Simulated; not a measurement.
Two G0W0 runs on NH4Br (P-43m).

```
H Br N
1.0
     4.00000    0.00000    0.00000
     0.00000    4.00000    0.00000
     0.00000    0.00000    4.00000
H Br N
4 1 1
Direct
  0.14800 0.14800 0.14800
  0.14800 0.85200 0.85200
  0.85200 0.85200 0.14800
  0.85200 0.14800 0.85200
  0.50000 0.50000 0.50000
  0.00000 0.00000 0.00000
```

The cell and positions come from the Crystallography Open Database and are kept as given unless a step says otherwise. PAW set soft_2, made with PBE.

The first (start PBE, 4×4×4 mesh, 411 empty bands, screening to 200 eV; 1 × NVIDIA H100 80GB HBM3 (shared by 3 runs) with 3 threads of AMD EPYC 7R13 (Zen 3), shared host) gave, on its mesh: starting gap 4.22 eV, G0W0 gap 6.67 eV, RPA ε∞ (mean) 2.91, 16 s.

Question: The second changes start from PBE to LDA. What does it give?

It gave: starting gap 3.93 eV, G0W0 gap 6.49 eV, RPA ε∞ (mean) 3.05, 8.6 s. The G0W0 gap moves by −0.17 eV, −0.29 eV from the start and +0.12 eV from the correction. Σc changes by −0.02 eV at the valence top and −0.08 eV at the conduction bottom, and Σx − Vxc between them by +0.18 eV.

Limits: not at the basis limit; no spin-orbit coupling; coarse k mesh.

[Paths, hosts, dates, memory and timing lines, banners, echoed tables and standing remarks are left out of the program output.]

[Logs are printed without paths, hosts, clocks, repeated set-up lines and the standing remarks that a program may print on its own settings, such as how far it seeks lower states.]

[Runs of the session that timed out or met a known fault of the program may be left out.]

[Cells called generated may have been cut or substituted from an entry of the Crystallography Open Database or the Materials Project.]

[Hosts, paths, dates, database ids (printed as entryN), source tags and the programs' standing remarks are cut or masked in the printed files.]
